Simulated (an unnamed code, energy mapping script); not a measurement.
# FeSb: energy mapping under PBEsol

Aim: the exchange couplings of FeSb from the energies of a few collinear orders, and the ordering temperature that they give.

Main program and level: unnamed code; PBEsol, broyden mixing with step 0.1; plane waves, collinear spin, no spin–orbit coupling.

Most raw output is cut from this account.

The database entry behind the starting cell differs from later determinations by our own check (0.1 to 0.3 % short, probably kX units), so it need not match the best structure at ambient conditions.

In doubt: warnings of the run leave room for a lower electronic state (steps 5, 7, 8), so energies may not be the lowest and differences between runs may mislead.

## (1) The starting structure

It takes space group P6_3/mmc (No. 194, hexagonal). Conventional cell: a = 4.060 Å, b = 4.060 Å, c = 5.130 Å, α = 90.00°, β = 90.00°, γ = 120.00°. Fe has 2 Fe at 2.56 Å and 6 Sb at 2.67 Å nearest. Nearest to Sb lie 6 Fe at 2.67 Å. Farther neighbours are not listed.

No correction acts on the open shell here, which makes this the cheap baseline. Settings are also changed on purpose: broyden mixing with step 0.1.

## (2) Run 1 (parallel; cell A, 4 atoms)

Each cell gets its own parallel run on the same mesh, so that most of the mesh error cancels in the differences.

File input.yaml:

```yaml
crystal:
  lattice:
    - [4.06, 0.0, 0.0]
    - [-2.03, 3.516063139, 0.0]
    - [0.0, 0.0, 5.13]
  atoms:
    - { symbol: Fe, position: [0.0, 0.0, 0.0], spin: 2.8 }
    - { symbol: Fe, position: [0.0, 0.0, 0.5], spin: 2.8 }
    - { symbol: Sb, position: [0.333333333, 0.666666667, 0.25] }
    - { symbol: Sb, position: [0.666666667, 0.333333333, 0.75] }
magnetization:
  spin_polarized: true
kpoints:
  mp_grid: { grid: [11, 11, 8] }
hamiltonian:
  xc: pbesol
scf:
  occupations: { method: fermi_dirac, width: 0.1 }
  mixing: { algorithm: broyden, beta: 0.1 }
output:
  eigenvalues: true
```

Command:

```console
dft run input.yaml --threads 4 --pin off --max-ram 8192MiB --backend cpu --events-out ev --progress --plain --runs-dir out
```

It took 16 s on 4 threads of Arm Neoverse V2, shared host; peak memory 0.63 GiB; 61 s of CPU time.

Spin moment in the sphere by atom:

```
atom  spin moment in the sphere (μB)
 Fe1                            1.62
 Fe2                            1.62
 Sb3                           -0.06
 Sb4                           -0.06
```

The run ends ferromagnetic.

## (3) Compensated +− start in cell A (4 atoms)

This order reverses 2 of the 2 neighbours at 2.56 Å and 0 of the 6 neighbours at 4.06 Å, counted for an average magnetic atom.

Changes to input.yaml since step 2:

```diff
@@ -7,3 +7,3 @@
     - { symbol: Fe, position: [0.0, 0.0, 0.0], spin: 2.8 }
-    - { symbol: Fe, position: [0.0, 0.0, 0.5], spin: 2.8 }
+    - { symbol: Fe, position: [0.0, 0.0, 0.5], spin: -2.8 }
     - { symbol: Sb, position: [0.333333333, 0.666666667, 0.25] }
```

Run time: 34 s. Hardware: 4 threads; peak memory 0.75 GiB.

Spin moment in the sphere by atom:

```csv
atom,spin moment in the sphere (μB)
Fe1,1.62
Fe2,1.62
Sb3,-0.06
Sb4,-0.06
```

The run ends ferromagnetic, not as typed: a moment turned or collapsed in the SCF or in the program's search for a lower state.

## (4) Parallel start in cell B (8 atoms)

A new cell needs its own zero of energy.

input.yaml, the sections that differ from step 3:

```yaml
crystal:
  lattice:
    - [4.06, 0.0, 0.0]
    - [2.03, -3.516063139, -5.13]
    - [2.03, 3.516063139, -5.13]
  atoms:
    - { symbol: Fe, position: [0.0, 0.0, 0.0], spin: 2.8 }
    - { symbol: Fe, position: [0.5, 0.5, 0.5], spin: 2.8 }
    - { symbol: Fe, position: [0.25, 0.75, 0.75], spin: 2.8 }
    - { symbol: Fe, position: [0.75, 0.25, 0.25], spin: 2.8 }
    - { symbol: Sb, position: [0.125, 0.541666666, 0.208333334] }
    - { symbol: Sb, position: [0.625, 0.041666667, 0.708333333] }
    - { symbol: Sb, position: [0.875, 0.458333333, 0.791666666] }
    - { symbol: Sb, position: [0.375, 0.958333333, 0.291666666] }
kpoints:
  mp_grid: { grid: [10, 10, 10] }
# magnetization, hamiltonian, scf, output: as in step 3
```

Run time: 2.6 min. Hardware: 4 threads; peak memory 2.6 GiB; 10 min of CPU time.

The run ends ferromagnetic. For each magnetic atom its energy differs from the parallel run of the first cell by -0.21 meV, an error that one common reference would have brought in.

## (5) Order 4: compensated +−+−, cell B of 8 atoms

This order reverses 1 of the 2 neighbours at 2.56 Å and 4 of the 6 neighbours at 4.06 Å, counted for an average magnetic atom.

input.yaml, the sections that differ from step 4:

```yaml
crystal:
  lattice:
    - [4.06, 0.0, 0.0]
    - [2.03, -3.516063139, -5.13]
    - [2.03, 3.516063139, -5.13]
  atoms:
    - { symbol: Fe, position: [0.0, 0.0, 0.0], spin: 2.8 }
    - { symbol: Fe, position: [0.5, 0.5, 0.5], spin: -2.8 }
    - { symbol: Fe, position: [0.25, 0.75, 0.75], spin: 2.8 }
    - { symbol: Fe, position: [0.75, 0.25, 0.25], spin: -2.8 }
    - { symbol: Sb, position: [0.125, 0.541666666, 0.208333334] }
    - { symbol: Sb, position: [0.625, 0.041666667, 0.708333333] }
    - { symbol: Sb, position: [0.875, 0.458333333, 0.791666666] }
    - { symbol: Sb, position: [0.375, 0.958333333, 0.291666666] }
# magnetization, kpoints, hamiltonian, scf, output: as in step 4
```

Run time: 5.2 min. Hardware: 4 threads; peak memory 2.7 GiB.

The run ends antiferromagnetic, 27.01 meV a magnetic atom above the parallel order of its cell (energies taken at zero occupation width, not the printed F).

## (6) Order 5: uncompensated +++−, cell B of 8 atoms

Reversing part of the moments probes the couplings between the two sets.

Changes to input.yaml since step 5:

```diff
@@ -7,3 +7,3 @@
     - { symbol: Fe, position: [0.0, 0.0, 0.0], spin: 2.8 }
-    - { symbol: Fe, position: [0.5, 0.5, 0.5], spin: -2.8 }
+    - { symbol: Fe, position: [0.5, 0.5, 0.5], spin: 2.8 }
     - { symbol: Fe, position: [0.25, 0.75, 0.75], spin: 2.8 }
```

Elapsed: 6.2 min, on 4 threads; peak memory 3.8 GiB.

The run was stopped unfinished when the time set aside for it ran out, so what it printed is not taken as a result.

## (7) Parallel start in cell C (8 atoms)

The parallel order again, as the reference for this cell.

This run holds the same structure in another cell (b 6.542 → 5.130 Å, c 6.542 → 7.032 Å, α 65.0 → 90.0°, β 71.9 → 90.0°, γ 71.9 → 90.0°).

input.yaml, the sections that differ from step 6:

```yaml
crystal:
  lattice:
    - [-4.06, 0.0, 0.0]
    - [0.0, 0.0, -5.13]
    - [0.0, -7.032126278, 0.0]
  atoms:
    - { symbol: Fe, position: [0.5, 0.0, 0.5], spin: 2.8 }
    - { symbol: Fe, position: [0.0, 0.0, 0.0], spin: 2.8 }
    - { symbol: Fe, position: [0.5, 0.5, 0.5], spin: 2.8 }
    - { symbol: Fe, position: [0.0, 0.5, 0.0], spin: 2.8 }
    - { symbol: Sb, position: [0.500000001, 0.75, 0.166666666] }
    - { symbol: Sb, position: [0.0, 0.75, 0.666666666] }
    - { symbol: Sb, position: [0.0, 0.25, 0.333333334] }
    - { symbol: Sb, position: [0.499999999, 0.25, 0.833333334] }
kpoints:
  mp_grid: { grid: [10, 8, 6] }
# magnetization, hamiltonian, scf, output: as in step 6
```

Run time: 1.9 min. Hardware: 4 threads; peak memory 2 GiB; 7.4 min of CPU time.

The run ends ferromagnetic. For each magnetic atom its energy differs from the parallel run of the first cell by -0.39 meV, an error that one common reference would have brought in.

## (8) Compensated +−−+ start in cell C (8 atoms)

This order reverses 2 of the 2 neighbours at 2.56 Å and 4 of the 6 neighbours at 4.06 Å, counted for an average magnetic atom.

Changes to input.yaml since step 7:

```diff
@@ -7,4 +7,4 @@
     - { symbol: Fe, position: [0.5, 0.0, 0.5], spin: 2.8 }
-    - { symbol: Fe, position: [0.0, 0.0, 0.0], spin: 2.8 }
-    - { symbol: Fe, position: [0.5, 0.5, 0.5], spin: 2.8 }
+    - { symbol: Fe, position: [0.0, 0.0, 0.0], spin: -2.8 }
+    - { symbol: Fe, position: [0.5, 0.5, 0.5], spin: -2.8 }
     - { symbol: Fe, position: [0.0, 0.5, 0.0], spin: 2.8 }
```

Elapsed: 2.3 min, on 4 threads; peak memory 2.3 GiB; 9.2 min of CPU time.

The run ends antiferromagnetic, 138.76 meV a magnetic atom above the parallel order of its cell (energies taken at zero occupation width, not the printed F).

## (9) Run 8 (compensated +−+−; cell C, 8 atoms)

This order reverses 0 of the 2 neighbours at 2.56 Å and 4 of the 6 neighbours at 4.06 Å, counted for an average magnetic atom.

Changes to input.yaml since step 8:

```diff
@@ -8,4 +8,4 @@
     - { symbol: Fe, position: [0.0, 0.0, 0.0], spin: -2.8 }
-    - { symbol: Fe, position: [0.5, 0.5, 0.5], spin: -2.8 }
-    - { symbol: Fe, position: [0.0, 0.5, 0.0], spin: 2.8 }
+    - { symbol: Fe, position: [0.5, 0.5, 0.5], spin: 2.8 }
+    - { symbol: Fe, position: [0.0, 0.5, 0.0], spin: -2.8 }
     - { symbol: Sb, position: [0.500000001, 0.75, 0.166666666] }
```

The job ended after 70 s (4 threads; peak memory 1.9 GiB; 4.6 min of CPU time).

The run ends antiferromagnetic, 51.69 meV a magnetic atom below the parallel order of its cell (energies taken at zero occupation width, not the printed F).

## (10) Mapping onto a Heisenberg model

Each energy difference is a sum of couplings weighted by the pairs that the order reverses. A few near shells are fitted to the differences by least squares. Energies are those extrapolated to zero occupation width, not the free energies F.

The orders side by side; each is measured from the parallel order in the same cell and on the same mesh:

```csv
order,atoms,energy (meV a magnetic atom),moments (μB),moments kept as typed,"opposed neighbours at 2.56, 4.06 Å"
parallel in cell A,4,0.00,1.62,yes,"0, 0"
compensated +− in cell A (typed; ended ferromagnetic),4,0.00,1.62,no,"2, 0"
parallel in cell B,8,0.00,1.62,yes,"0, 0"
compensated +−+− in cell B,8,27.01,1.74,yes,"1, 4"
parallel in cell C,8,0.00,1.62,yes,"0, 0"
compensated +−−+ in cell C,8,138.76,1.54,yes,"2, 4"
compensated +−+− in cell C,8,-51.69,1.81,yes,"0, 4"
```

The Heisenberg fit (each pair counts twice, positive J is ferromagnetic):

| pair | distance (Å) | neighbours | J (meV) |
| --- | --- | --- | --- |
| Fe–Fe | 2.56 | 2 | 47.6 |
| Fe–Fe | 4.06 | 6 | -7.15 |

These orders cannot tell some unfitted shells from fitted ones: the value at 2.56 Å holds J(2.56) − 2 J(4.80) and the value at 4.06 Å holds J(4.06) + 2 J(4.80) + J(7.03); other unfitted shells add to the values wholly or in part.

Adding the shell at 5.13 Å gives 48, -6.5 and -4.1 meV, an exact solve that tests nothing.

The script's first fit took in one more shell; these couplings were computed anew from the same energies.

Limits of this fit: some orders lost their moments or signs, so no temperature is drawn from a model of fixed moments; 2 of the orders did not finish or lost their signs.

## (11) Comparison

The first set of orders, under PBE, took 49 min of CPU time summed over its finished orders (seed run apart), these 55 min.

```
        quantity  this set  first set
J at 2.56 Å, meV      47.6       49.0
J at 4.06 Å, meV     -7.15      -7.27
```

The coupling that led in the first set goes from 49.0 to 47.6 meV.

## (12) What came out

| Property | Result |
| --- | --- |
| lowest order tried | compensated +−+− in cell C |
| largest fitted value (a combination of shells), Fe–Fe at 2.56 Å | 47.6 meV |

What this shows: Of the orders tried, FeSb prefers the order “compensated +−+− in cell C” under PBEsol, with 0 of 2 neighbours at 2.56 Å and 4 of 6 neighbours at 4.06 Å opposed. The coupling at 2.56 Å is 0.97 times that of the first set. The largest fitted value is 48 meV, at 2.56 Å. It is a combination of shells that these orders cannot split, so neither its size nor its sign can be laid on that pair alone. The orders also reverse pairs at 4.80 and 5.13 Å, which are not fitted, so the fitted values hold their part too. With 3 differences for 2 couplings the fit misses by 11 meV at most, which is not small: farther shells, terms beyond the Heisenberg form or the mesh can cause that. Taking in the shell at 5.13 Å as well gives 48, -6.5 and -4.1 meV. The shorter fit, which has an equation to spare, is the one used. In the fitted orders moments change by up to 12 % against the parallel run of the same cell, so the mapping is rough. Orders that lost their signs are left out of the fit. Every order is gapless on its mesh at this level. In a metal exchange reaches farther, and a short model of fixed moments is less apt. Some orders lost their moments or signs, so a model of fixed moments fits this crystal badly and no temperature is given.

[Logs and program files are shortened in this print: banners, set-up blocks, solver, clock and traceback lines can be left out without a mark of their own.]

[Logs are printed without paths, hosts, clocks, repeated set-up lines and the standing remarks that a program may print on its own settings, such as how far it seeks lower states.]

[Hosts, paths, dates, database ids (printed as entryN), source tags and the programs' standing remarks are cut or masked in the printed files.]

[Where a cell is said to come from a database of computed structures, the database is the Materials Project.]
